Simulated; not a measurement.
# H_i (bond centre, by S) (0) in a 48-atom cell of LaS2 (P2_1/c)

Aim: the structure, spin and electronic states of H_i (bond centre, by S) in LaS2 (P2_1/c) with charge 0. The model is a cell of 48 host atoms with 1 H put in.

Program: an electronic-structure code. Level of theory: plane-wave PAW DFT, PBEsol; relaxation and single points of a defect supercell. Results are calculated unless marked as measured.

## Step 1: The starting structure

The cell holds 49 atoms: 16 La, 32 S and 1 H. Cell: a = 12.130 Å, b = 12.155 Å, c = 12.130 Å, α = 96.2°, β = 140.8°, γ = 96.7°. It derives from LaS2 (space group P2_1/c). Nearest the centre at fractional (0.250, 0.250, 0.000): H49 at 0.00 Å, S29 at 1.07 Å, S21 at 1.07 Å, La9 at 2.74 Å, La1 at 2.74 Å, S41 at 3.29 Å, S33 at 3.29 Å, S25 at 3.47 Å.

The host's dielectric constants go in as inputs: principal values (8.03, 9.13, 10.73) for the electrons alone, principal values (16.63, 20.71, 22.42) with the ions, computed on the host (DFPT, PBEsol).

The cell's shortest repeat is 8.1 Å.

The run is spin-polarised, with the moment locked to 1 μB.

## Step 2: Geometry, PBEsol

Each atom starts 0.05 Å or so off its site in a random direction: a symmetric start keeps its symmetry, and would miss off-centre moves and Jahn–Teller distortions. Forces are taken at the zone centre alone. The electron count is odd, so at least one spin is unpaired; this run locks the moment at 1 μB.

The input, q0_M1.relax/input.yaml:

```yaml
crystal:
  lattice:
    - [-8.10155583, 4.07306162, 8.05640467]
    - [8.11194877, -4.07306162, 8.08463659]
    - [8.10155583, 4.07306162, -8.05640467]
  atoms:
    - { symbol: La, position: [0.32793804, 0.04663216, 0.00461725] }
    - { symbol: La, position: [0.32793804, 0.54663216, 0.50461725] }
    - { symbol: La, position: [0.82793804, 0.04663216, 0.50461725] }
    - { symbol: La, position: [0.82793804, 0.54663216, 0.00461725] }
    - { symbol: La, position: [0.45798509, 0.20336784, 0.53130588] }
    - { symbol: La, position: [0.45798509, 0.70336784, 0.03130588] }
    - { symbol: La, position: [0.95798509, 0.20336784, 0.03130588] }
    - { symbol: La, position: [0.95798509, 0.70336784, 0.53130588] }
    - { symbol: La, position: [0.17206196, 0.45336784, 0.99538275] }
    - { symbol: La, position: [0.17206196, 0.95336784, 0.49538275] }
    - { symbol: La, position: [0.67206196, 0.45336784, 0.49538275] }
    - { symbol: La, position: [0.67206196, 0.95336784, 0.99538275] }
    - { symbol: La, position: [0.04201491, 0.29663216, 0.46869412] }
    - { symbol: La, position: [0.04201491, 0.79663216, 0.96869412] }
    - { symbol: La, position: [0.54201491, 0.29663216, 0.96869412] }
    - { symbol: La, position: [0.54201491, 0.79663216, 0.46869412] }
    - { symbol: S, position: [0.22522805, 0.05436594, 0.17263564] }
    - { symbol: S, position: [0.22522805, 0.55436594, 0.67263564] }
    - { symbol: S, position: [0.72522805, 0.05436594, 0.67263564] }
    - { symbol: S, position: [0.72522805, 0.55436594, 0.17263564] }
    - { symbol: S, position: [0.1182697, 0.19563406, 0.92086211] }
    - { symbol: S, position: [0.1182697, 0.69563406, 0.42086211] }
    - { symbol: S, position: [0.6182697, 0.19563406, 0.42086211] }
    - { symbol: S, position: [0.6182697, 0.69563406, 0.92086211] }
    - { symbol: S, position: [0.27477195, 0.44563406, 0.82736436] }
    - { symbol: S, position: [0.27477195, 0.94563406, 0.32736436] }
    - { symbol: S, position: [0.77477195, 0.44563406, 0.32736436] }
    - { symbol: S, position: [0.77477195, 0.94563406, 0.82736436] }
    - { symbol: S, position: [0.3817303, 0.30436594, 0.07913789] }
    - { symbol: S, position: [0.3817303, 0.80436594, 0.57913789] }
    - { symbol: S, position: [0.8817303, 0.30436594, 0.57913789] }
    - { symbol: S, position: [0.8817303, 0.80436594, 0.07913789] }
    - { symbol: S, position: [0.31813334, 0.36945127, 0.31271023] }
    - { symbol: S, position: [0.31813334, 0.86945127, 0.81271023] }
    - { symbol: S, position: [0.81813334, 0.36945127, 0.81271023] }
    - { symbol: S, position: [0.81813334, 0.86945127, 0.31271023] }
    - { symbol: S, position: [0.44325896, 0.38054873, 0.69868207] }
    - { symbol: S, position: [0.44325896, 0.88054873, 0.19868207] }
    - { symbol: S, position: [0.94325896, 0.38054873, 0.19868207] }
    - { symbol: S, position: [0.94325896, 0.88054873, 0.69868207] }
    - { symbol: S, position: [0.18186666, 0.13054873, 0.68728977] }
    - { symbol: S, position: [0.18186666, 0.63054873, 0.18728977] }
    - { symbol: S, position: [0.68186666, 0.13054873, 0.18728977] }
    - { symbol: S, position: [0.68186666, 0.63054873, 0.68728977] }
    - { symbol: S, position: [0.05674104, 0.11945127, 0.30131793] }
    - { symbol: S, position: [0.05674104, 0.61945127, 0.80131793] }
    - { symbol: S, position: [0.55674104, 0.11945127, 0.80131793] }
    - { symbol: S, position: [0.55674104, 0.61945127, 0.30131793] }
    - { symbol: H, position: [0.25, 0.25, 0.0] }
  host:
    repeats: [1, 1, 1]
    atoms:
      - { symbol: La, position: [0.32793804, 0.04663216, 0.00461725] }
      - { symbol: La, position: [0.32793804, 0.54663216, 0.50461725] }
      # ... 46 more atoms of the perfect host
basis:
  ecutwfc: 420
  xc_grid: 2
hamiltonian:
  xc: pbesol
kpoints:
  mp_grid: { grid: [1, 1, 1] }
magnetization:
  spin_polarized: true
  initial_magnetization: 1
  spin_locking: { lock_magnetization: hard }
scf:
  occupations: { method: fixed }
  max_iter: 60
output:
  forces: true
  charged_corrections:
    epsilon: [[8.03, 0.0, 0.07], [0.0, 9.13, 0.0], [0.07, 0.0, 10.73]]
    static_epsilon: [[16.66, 0.0, -0.42], [0.0, 20.71, 0.0], [-0.42, 0.0, 22.39]]
    defect_position: [0.25, 0.25, 0.0]
relax:
  f_tol: 0.02
  max_steps: 80
  random_displacement: { amplitude: 0.05, seed: 7031 }
checkpoint:
  write: "../q0_M1.relax.run"
  compress: false
  write_wavefunctions: true
  write_every: 100000
```

Started as:

```console
> dft run input.yaml --threads 4 --pin off --max-ram 6594MiB --backend cpu --events-out ev --progress --plain --runs-dir out
```

Numbers of over 12 decimals in the logs are rounded to 6 here.

What it wrote:

```text
[... repeated set-up lines and file paths are left out, and long positions are rounded to six places ...]
Engine: dft, aarch64-unknown-linux-gnu
Pseudopotentials: kind: paw
Pseudopotential: La, paw, valence charge 11, recommended cutoff 420 eV (normal), La.paw
Pseudopotential: S, paw, valence charge 6, recommended cutoff 420 eV (normal), S.paw
Pseudopotential: H, paw, valence charge 1, recommended cutoff 420 eV (normal), H.paw
Functional definition: PBEsol
  exchange = pbesol_x
  correlation = pbesol_c
Crystal: 49 atoms, lattice volume = 1065.931 Å³
Basis set: ecut = 420 eV, 20813 PW (Γ), exchange–correlation on 180×180×180 points (8 copies of the dense FFT grid, shifted against one another)
Bands: 234, of which v1, the nominal top of the filled ones, is band 185 counted from 1 (184 counted from 0)
Symmetry: 1 space group operations
k-points: 1
Non-local potential: La, projectors of the file, l = 0: 3, l = 1: 2, l = 2: 2, l = 3: 3
Non-local potential: S, projectors of the file, l = 0: 2, l = 1: 2, l = 2: 2
Non-local potential: H, projectors of the file, l = 0: 2, l = 1: 1
PAW form: soft (Blöchl's): semilocal exchange-correlation on the pseudo side does not see the compensation charge
PAW frozen core: La, regenerated for the run's functional, and the local potential with it (the file was generated under x = pbe(κ = 0.804, μ = 0.219515), c = pbe(β = 0.066725))
PAW frozen core: S, regenerated for the run's functional, and the local potential with it (the file was generated under x = pbe(κ = 0.804, μ = 0.219515), c = pbe(β = 0.066725))
PAW one-centre angular grid: La, 590 points (default); XC on 64 Gauss nodes
PAW one-centre angular grid: S, 110 points (default); XC on 64 Gauss nodes
PAW one-centre angular grid: H, 110 points (default); XC on 64 Gauss nodes
Initial density: superposition of atomic densities (chi_scale 0.1, normalization cell, long waves kept (reshape's long-wave potential 0.18 eV rms))
Starting moments: Σ|m| = 1 μB on 49 of 49 sites
Initial wavefunctions: pseudopotential atomic-orbital guess
Functional: x = pbesol(κ = 0.804, μ = 0.123457), c = pbesol(β = 0.046)
SCF iter   1: F=—  HF=-127020.214983 eV  |F-HF|=—  |Δ(HF+E_count)|=         —  Δρ=3.04e-2 (↑3.04e-2 ↓2.88e-2)  dr2=1.56e2  dr2_m=2.31e-2  M=1.000 μB ∫|m|=1.015 μB  β_m=0.30  ethr=3.10e-3  ⟨swp⟩=5.0  Hψ=2156  notcnv=0  defer=66
preconditioner: auto → Resta (q_TF=auto, 2.286 Å⁻¹)  ε∞=5.7  [insulator: Δε(μ)=0.042 eV  Ē_g=9.609 eV  n_scr=218 (ndim 8)  ℏωp=20.9 eV  f_vac=0.000  ε∞_Penn≈5.7]
spin=Collinear: Resta preconditioning applied to the charge; magnetization (m = ρ↑ − ρ↓) channel mixes plain (no charge-response kernel on spin).
SCF iter   2: F=—  HF=-127001.020165 eV  |F-HF|=—  |Δ(HF+E_count)|=    1.92e1  Δρ=1.38e-2 (↑1.32e-2 ↓1.38e-2)  dr2=2.28e1  dr2_m=2.34e-2  M=1.000 μB ∫|m|=1.016 μB  β_m=0.37  ethr=3.10e-3  ⟨swp⟩=5.5  Hψ=1392  notcnv=0  defer=94
SCF iter   3: F=—  HF=-126997.045299 eV  |F-HF|=—  |Δ(HF+E_count)|=    3.97e0  Δρ=7.80e-3 (↑7.62e-3 ↓7.80e-3)  dr2=4.05e0  dr2_m=1.11e-2  M=1.000 μB ∫|m|=1.039 μB  β_m=0.49  ethr=3.10e-3  ⟨swp⟩=3.0  Hψ=692  notcnv=0  defer=98
SCF iter   4: F=—  HF=-126996.017612 eV  |F-HF|=—  |Δ(HF+E_count)|=    1.03e0  Δρ=2.49e-3 (↑2.43e-3 ↓2.49e-3)  dr2=4.49e-1  dr2_m=6.39e-4  M=1.000 μB ∫|m|=1.105 μB  β_m=0.57  ethr=1.10e-3  ⟨swp⟩=7.5  Hψ=982  notcnv=0  defer=96
SCF iter   5: F=—  HF=-126995.923577 eV  |F-HF|=—  |Δ(HF+E_count)|=   9.40e-2  Δρ=8.84e-4 (↑8.84e-4 ↓8.69e-4)  dr2=3.55e-2  dr2_m=1.25e-4  M=1.000 μB ∫|m|=1.174 μB  β_m=0.77  ethr=1.22e-4  ⟨swp⟩=6.0  Hψ=1056  notcnv=0  defer=95
SCF iter   6: F=—  HF=-126995.922914 eV  |F-HF|=—  |Δ(HF+E_count)|=   6.63e-4  Δρ=2.22e-4 (↑2.22e-4 ↓2.09e-4)  dr2=3.55e-3  dr2_m=8.61e-6  M=1.000 μB ∫|m|=1.176 μB  β_m=0.82  ethr=9.63e-6  ⟨swp⟩=4.0  Hψ=857  notcnv=0  defer=95
SCF iter   7: F=—  HF=-126995.922984 eV  |F-HF|=—  |Δ(HF+E_count)|=   7.02e-5  Δρ=7.07e-5 (↑7.06e-5 ↓7.07e-5)  dr2=4.67e-4  dr2_m=3.82e-7  M=1.000 μB ∫|m|=1.175 μB  β_m=0.81  ethr=9.62e-7  ⟨swp⟩=3.0  Hψ=801  notcnv=0  defer=95
SCF iter   8: F=—  HF=-126995.923030 eV  |F-HF|=—  |Δ(HF+E_count)|=   4.58e-5  Δρ=2.23e-5 (↑2.16e-5 ↓2.23e-5)  dr2=2.39e-5  dr2_m=1.27e-7  M=1.000 μB ∫|m|=1.174 μB  β_m=0.91  ethr=1.26e-7  ⟨swp⟩=2.0  Hψ=604  notcnv=0  defer=95
SCF iter   9: F=—  HF=-126995.923042 eV  |F-HF|=—  |Δ(HF+E_count)|=   1.24e-5  Δρ=6.78e-6 (↑6.78e-6 ↓6.66e-6)  dr2=3.31e-6  dr2_m=5.11e-8  M=1.000 μB ∫|m|=1.174 μB  β_m=0.90  ethr=2.71e-9  ⟨swp⟩=5.5  Hψ=1386  notcnv=0
SCF iter  10: F=-126995.923042 eV  HF=-126995.923042 eV  |F-HF|=2.80e-7  |Δ(HF+E_count)|=   5.70e-9  Δρ=2.02e-6 (↑1.98e-6 ↓2.02e-6)  dr2=3.66e-7  dr2_m=4.33e-9  M=1.000 μB ∫|m|=1.174 μB  ethr=8.96e-10  ⟨swp⟩=4.0  Hψ=1121  notcnv=0
SCF 1 converged in 10 iterations: F = -126995.923042 eV  dr2 = 3.66e-7
  greatest PAW one-centre occupation: 0.972 electrons in one spin orbital (limit 2), on the La atom at site 14 (counted from 0), in its partial waves of l = 0
relax step   1: F+E_penalty+E_count = -126995.92304212 eV  Δ(F+E_penalty+E_count) = +0.000e0 eV  max|allowed force component| = 1.687e1 eV/Å  Δτ_max = 0.0000 Å  (10 SCF iters, dr2 threshold 1.00e-5 eV, accepted)
[... the SCF cycles and remarks between the steps are left out from here to the last step ...]
relax step   2: F+E_penalty+E_count = -126999.93009434 eV  Δ(F+E_penalty+E_count) = -4.007e0 eV  max|allowed force component| = 8.431e0 eV/Å  Δτ_max = 0.1981 Å  (14 SCF iters, dr2 threshold 1.00e-4 eV, accepted)
relax step   3: F+E_penalty+E_count = -127003.03813461 eV  Δ(F+E_penalty+E_count) = -3.108e0 eV  max|allowed force component| = 3.118e0 eV/Å  Δτ_max = 0.1991 Å  (7 SCF iters, dr2 threshold 1.00e-4 eV, accepted)
relax step   4: F+E_penalty+E_count = -127003.73710801 eV  Δ(F+E_penalty+E_count) = -6.990e-1 eV  max|allowed force component| = 8.247e-1 eV/Å  Δτ_max = 0.1444 Å  (6 SCF iters, dr2 threshold 1.00e-4 eV, accepted)
relax step   5: F+E_penalty+E_count = -127003.87534665 eV  Δ(F+E_penalty+E_count) = -1.382e-1 eV  max|allowed force component| = 3.268e-1 eV/Å  Δτ_max = 0.1081 Å  (6 SCF iters, dr2 threshold 4.76e-5 eV, accepted)
relax step   6: F+E_penalty+E_count = -127003.90542524 eV  Δ(F+E_penalty+E_count) = -3.008e-2 eV  max|allowed force component| = 1.872e-1 eV/Å  Δτ_max = 0.0670 Å  (5 SCF iters, dr2 threshold 7.47e-6 eV, accepted)
relax step   7: F+E_penalty+E_count = -127003.92791481 eV  Δ(F+E_penalty+E_count) = -2.249e-2 eV  max|allowed force component| = 3.372e-1 eV/Å  Δτ_max = 0.0789 Å  (6 SCF iters, dr2 threshold 5.50e-6 eV, accepted)
[...]
relax step  12: F+E_penalty+E_count = -127004.24872142 eV  Δ(F+E_penalty+E_count) = -1.824e-2 eV  max|allowed force component| = 5.219e-1 eV/Å  Δτ_max = 0.1824 Å  (7 SCF iters, dr2 threshold 1.19e-6 eV, accepted)
relax step  13: F+E_penalty+E_count = -127004.27054421 eV  Δ(F+E_penalty+E_count) = -2.182e-2 eV  max|allowed force component| = 5.834e-1 eV/Å  Δτ_max = 0.1956 Å  (5 SCF iters, dr2 threshold 1.70e-5 eV, accepted)
relax step  14: F+E_penalty+E_count = -127004.34066300 eV  Δ(F+E_penalty+E_count) = -7.012e-2 eV  max|allowed force component| = 2.943e-1 eV/Å  Δτ_max = 0.2000 Å  (5 SCF iters, dr2 threshold 1.00e-4 eV, accepted)
relax step  15: F+E_penalty+E_count = -127004.38829925 eV  Δ(F+E_penalty+E_count) = -4.764e-2 eV  max|allowed force component| = 5.355e-1 eV/Å  Δτ_max = 0.1952 Å  (6 SCF iters, dr2 threshold 2.20e-5 eV, accepted)
relax step  16: F+E_penalty+E_count = -127004.39313314 eV  Δ(F+E_penalty+E_count) = -4.834e-3 eV  max|allowed force component| = 7.768e-1 eV/Å  Δτ_max = 0.1870 Å  (4 SCF iters, dr2 threshold 7.30e-5 eV, accepted)
relax step  17: F+E_penalty+E_count = -127004.36425449 eV  Δ(F+E_penalty+E_count) = +2.888e-2 eV  max|allowed force component| = 2.105e-1 eV/Å  Δτ_max = 0.1377 Å  (5 SCF iters, dr2 threshold 1.00e-4 eV, rejected (line search))
relax step  18: F+E_penalty+E_count = -127004.42475091 eV  Δ(F+E_penalty+E_count) = -3.162e-2 eV  max|allowed force component| = 6.930e-2 eV/Å  Δτ_max = 0.0679 Å  (8 SCF iters, accepted)
relax step  19: F+E_penalty+E_count = -127004.42604274 eV  Δ(F+E_penalty+E_count) = -1.292e-3 eV  max|allowed force component| = 3.324e-2 eV/Å  Δτ_max = 0.0321 Å  (6 SCF iters, accepted)
relax step  20: F+E_penalty+E_count = -127004.42688546 eV  Δ(F+E_penalty+E_count) = -8.427e-4 eV  max|allowed force component| = 2.199e-2 eV/Å  Δτ_max = 0.0134 Å  (5 SCF iters, accepted)
relax step  21: F+E_penalty+E_count = -127004.42602458 eV  Δ(F+E_penalty+E_count) = +8.609e-4 eV  max|allowed force component| = 3.852e-2 eV/Å  Δτ_max = 0.0165 Å  (6 SCF iters, rejected (line search))
SCF iter   1: F=—  HF=-127004.427787 eV  |F-HF|=—  |Δ(HF+E_count)|=         —  Δρ=2.25e-4 (↑2.25e-4 ↓2.25e-4)  dr2=2.31e-3  dr2_m=2.48e-7  M=1.000 μB ∫|m|=1.180 μB  β_m=0.30  ethr=5.57e-6  ⟨swp⟩=6.0  Hψ=971  notcnv=0  defer=95
SCF iter   2: F=—  HF=-127004.427474 eV  |F-HF|=—  |Δ(HF+E_count)|=   3.13e-4  Δρ=1.61e-4 (↑1.61e-4 ↓1.61e-4)  dr2=7.67e-4  dr2_m=1.48e-7  M=1.000 μB ∫|m|=1.180 μB  β_m=0.53  ethr=6.27e-7  ⟨swp⟩=2.0  Hψ=538  notcnv=0  defer=95
SCF iter   3: F=—  HF=-127004.427327 eV  |F-HF|=—  |Δ(HF+E_count)|=   1.47e-4  Δρ=4.24e-5 (↑4.23e-5 ↓4.24e-5)  dr2=4.91e-5  dr2_m=1.70e-8  M=1.000 μB ∫|m|=1.180 μB  β_m=0.63  ethr=2.08e-7  ⟨swp⟩=2.0  Hψ=605  notcnv=0  defer=91
SCF iter   4: F=—  HF=-127004.427060 eV  |F-HF|=—  |Δ(HF+E_count)|=   2.66e-4  Δρ=7.38e-6 (↑7.38e-6 ↓7.35e-6)  dr2=2.06e-6  dr2_m=8.35e-10  M=1.000 μB ∫|m|=1.180 μB  β_m=0.75  ethr=1.33e-8  ⟨swp⟩=2.0  Hψ=619  notcnv=0  defer=90
SCF iter   5: F=—  HF=-127004.427060 eV  |F-HF|=—  |Δ(HF+E_count)|=   6.85e-8  Δρ=2.00e-6 (↑2.00e-6 ↓2.00e-6)  dr2=2.28e-7  dr2_m=4.13e-11  M=1.000 μB ∫|m|=1.180 μB  β_m=0.78  ethr=5.59e-10  ⟨swp⟩=2.0  Hψ=715  notcnv=0  defer=90
SCF iter   6: F=-127004.427060 eV  HF=-127004.427060 eV  |F-HF|=3.64e-10  |Δ(HF+E_count)|=   6.75e-9  Δρ=6.24e-7 (↑6.22e-7 ↓6.24e-7)  dr2=1.68e-8  dr2_m=7.28e-12  M=1.000 μB ∫|m|=1.180 μB  ethr=2.71e-11  ⟨swp⟩=4.0  Hψ=1385  notcnv=0
SCF 22 converged in 6 iterations: F = -127004.427060 eV  dr2 = 1.68e-8
relax step  22: F+E_penalty+E_count = -127004.42706043 eV  Δ(F+E_penalty+E_count) = -1.750e-4 eV  max|allowed force component| = 1.399e-2 eV/Å  Δτ_max = 0.0042 Å  (6 SCF iters, accepted)
NSCF: frozen V_eff on 1 k-points
the band table was solved once a step of the walk had ended and its energy, with any forces and stress, was formed, with the checks that follow a solve (2778 applications of the Hamiltonian). They found nothing against the state; [...]
SCF converged after 6 iterations
Stability checked in part: among states of this total moment the steps that led to this state did not find it unstable. No probe was made; neither looks for a lower state of another moment (fixed_total_moment; see scf.lower_state_search)
Magnetization: 1.0000 μB (185.0000 up, 184.0000 down)
Absolute magnetization: 1.1935 μB (∫|ρ↑−ρ↓|, with the PAW one-centre terms)
Spin contamination: 0.0010 ħ² per cell (⟨S²⟩ above its minimum at these occupations)
Per-site moments (μB) at R_I (Å): [(0.017428, 1.187026), (0.016949, 1.176248), (0.017464, 1.174128), [... 46 left out ...]
Free energy (F): -127004.427060 eV
Harris-Foulkes:  -127004.427060 eV  (|F-HF|=3.64e-10)
Internal energy: -127004.427060 eV  (E = F + TS)
E sigma→0 (E₀):  -127004.427060 eV
Fermi energy:    9.911228 (↑ 9.911228, ↓ 9.602474) eV
--- Per-component energies (eV) ---
  E_band       = -222.162672
  E_kinetic    = 6528.197667
  E_local      = -7505.238692  (includes V_loc(G=0)·N_el)
  E_nonlocal   = 2489.886508
  E_hartree    = 2340.749041
  E_xc         = -5323.871340
  E_vxc        = -5197.224798  (∫ρ·V_xc dr)
  E_paw        = -103968.403923  (= ΣΔE_a)
  E_vpaw       = -1219.280202  (= ΣTr[D̂ρ^β])
  E_aug_tail   = -0.001044  (compensation charges beyond the density's cutoff)
  E_ewald      = -21570.439806
  E_core_change = 4.694529  (= ΣΔE_core)
  E_smearing   = -0.000000  (= −TS)
  E_closure    = 0.000000  (closes the sum)
  Σ components = -127004.427060   (vs F -127004.427060, Δ=0.00e0)
--- Forces (eV/Å), atoms counted from 1 ---
  atom   1  La    -0.00009910     0.00054489    -0.00114013
  atom   2  La    -0.00118516    -0.00092856    -0.00020247
  [... 6 atoms left out ...]
  atom   9  La    -0.00194318     0.00355511     0.00038777
  [... 7 atoms left out ...]
  atom  17  S     -0.00080154     0.00006765     0.00011876
  [... 3 atoms left out ...]
  atom  21  S      0.00209786     0.00584276     0.00883684
  [... 1 atom left out ...]
  atom  23  S      0.00125181    -0.00202059    -0.00003673
  [... 1 atom left out ...]
  atom  25  S      0.00066606    -0.00111673     0.00127585
  [... 3 atoms left out ...]
  atom  29  S      0.00079007     0.00278801    -0.00072770
  [... 3 atoms left out ...]
  atom  33  S      0.00102582     0.00035858    -0.00081274
  [... 7 atoms left out ...]
  atom  41  S      0.00127194     0.00078110     0.00084262
  [... 7 atoms left out ...]
  atom  49  H      0.00026480    -0.00380368     0.00077270
  max |Σ_I F_I| component: 1.09e-5 eV/Å
--- Band table (eV) ---
  k-point 0 ↑: bands = ["-22.2737", "-22.2526", "-22.2289", "-22.2191", [... 226 left out ...] "12.4518", "12.4621", "12.4689", "12.4727"]
  k-point 0 ↓: bands = ["-22.2612", "-22.2403", "-22.2155", "-22.2068", [... 226 left out ...] "12.4620", "12.4753", "12.4763", "12.4820"]
--- Relaxed structure (22 steps of the walk, 20 accepted, 0 SCFs on fresh bases) ---
  F+E_penalty+E_count = -127004.42706043 eV   max|allowed force component| = 1.399e-2 eV/Å
  atoms:
    - { symbol: La, position: [0.313340, 0.042345, -0.006583] }
    - { symbol: La, position: [0.330926, 0.545996, 0.505608] }
    [... 6 atoms left out ...]
    - { symbol: La, position: [0.175426, 0.453711, 1.006400] }
    [... 7 atoms left out ...]
    - { symbol: S, position: [0.224360, 0.049674, 0.175557] }
    [... 3 atoms left out ...]
    - { symbol: S, position: [0.019617, 0.151333, 0.862861] }
    [... 1 atom left out ...]
    - { symbol: S, position: [0.628812, 0.206714, 0.423858] }
    [... 1 atom left out ...]
    - { symbol: S, position: [0.278906, 0.450172, 0.828390] }
    [... 3 atoms left out ...]
    - { symbol: S, position: [0.366743, 0.292864, 0.061053] }
    [... 3 atoms left out ...]
    - { symbol: S, position: [0.317420, 0.367962, 0.309728] }
    [... 7 atoms left out ...]
    - { symbol: S, position: [0.182275, 0.128243, 0.689043] }
    [... 7 atoms left out ...]
    - { symbol: H, position: [0.203858, 0.280284, -0.123762] }
```

The job ended after 3.5 min (4 threads of Arm Neoverse V2, shared host; peak memory 2 GiB; 14 min of CPU time).

Relaxation path:

```tsv
step	energy less that of the first step (eV)	largest force component (eV/Å)
1	0.0000	16.8714
2	-4.0071	8.4310
3	-7.1151	3.1176
4	-7.8141	0.8247
5	-7.9523	0.3268
6	-7.9824	0.1872
7	-8.0049	0.3372
8	-8.0801	0.9474
9	-8.1587	0.7553
10	-8.2262	0.5987
11	-8.3074	0.1380
12	-8.3257	0.5219
13	-8.3475	0.5834
14	-8.4176	0.2943
15	-8.4653	0.5355
16	-8.4701	0.7768
17	-8.4412	0.2105
18	-8.5017	0.0693
19	-8.5030	0.0332
20	-8.5038	0.0220
21	-8.5030	0.0385
22	-8.5040	0.0140
```

Relaxation steps 17, 21 were tried and not accepted.

The atoms that moved most (Å, from the sites as typed, ahead of the random displacement, the mean shift of all atoms taken out):

```tsv
atom	dx	dy	dz	length
H49	-0.386	-0.821	0.869	1.257
S21	-0.032	-0.464	-0.687	0.829
S26	0.011	0.232	0.142	0.272
La7	0.175	-0.022	-0.089	0.197
S29	-0.121	-0.094	-0.069	0.168
S27	0.021	0.154	0.047	0.163
S23	0.026	0.004	0.149	0.152
La3	-0.104	-0.095	0.013	0.141
```

The largest force component ends at 0.0140 eV/Å, within the tolerance of 0.02 eV/Å. The energy fell by 8.50 eV, counted from the randomly displaced start.

Neighbours of H49 at the end:

```tsv
atom	distance (Å)
S29	1.395
S21	2.459
S25	2.464
S31	2.535
S41	2.588
La9	2.710
La15	3.284
La1	3.319
```

Among the atoms that came to bonding distance: S19–S21 2.15 Å (from 3.08).

[end of part 1 of 2]

[Logs are printed without paths, hosts, clocks, repeated set-up lines and the standing remarks that a program may print on its own settings, such as how far it seeks lower states.]

[Hosts, paths, dates, database ids (printed as entryN), source tags and the programs' standing remarks are cut or masked in the printed files.]

[A defect's name tells the site on which it was built; relaxed atoms can leave that site.]

[For some hosts the program warned that the k-mesh of the response run may be too coarse for force constants and the static dielectric constant; such warnings are not shown here.]
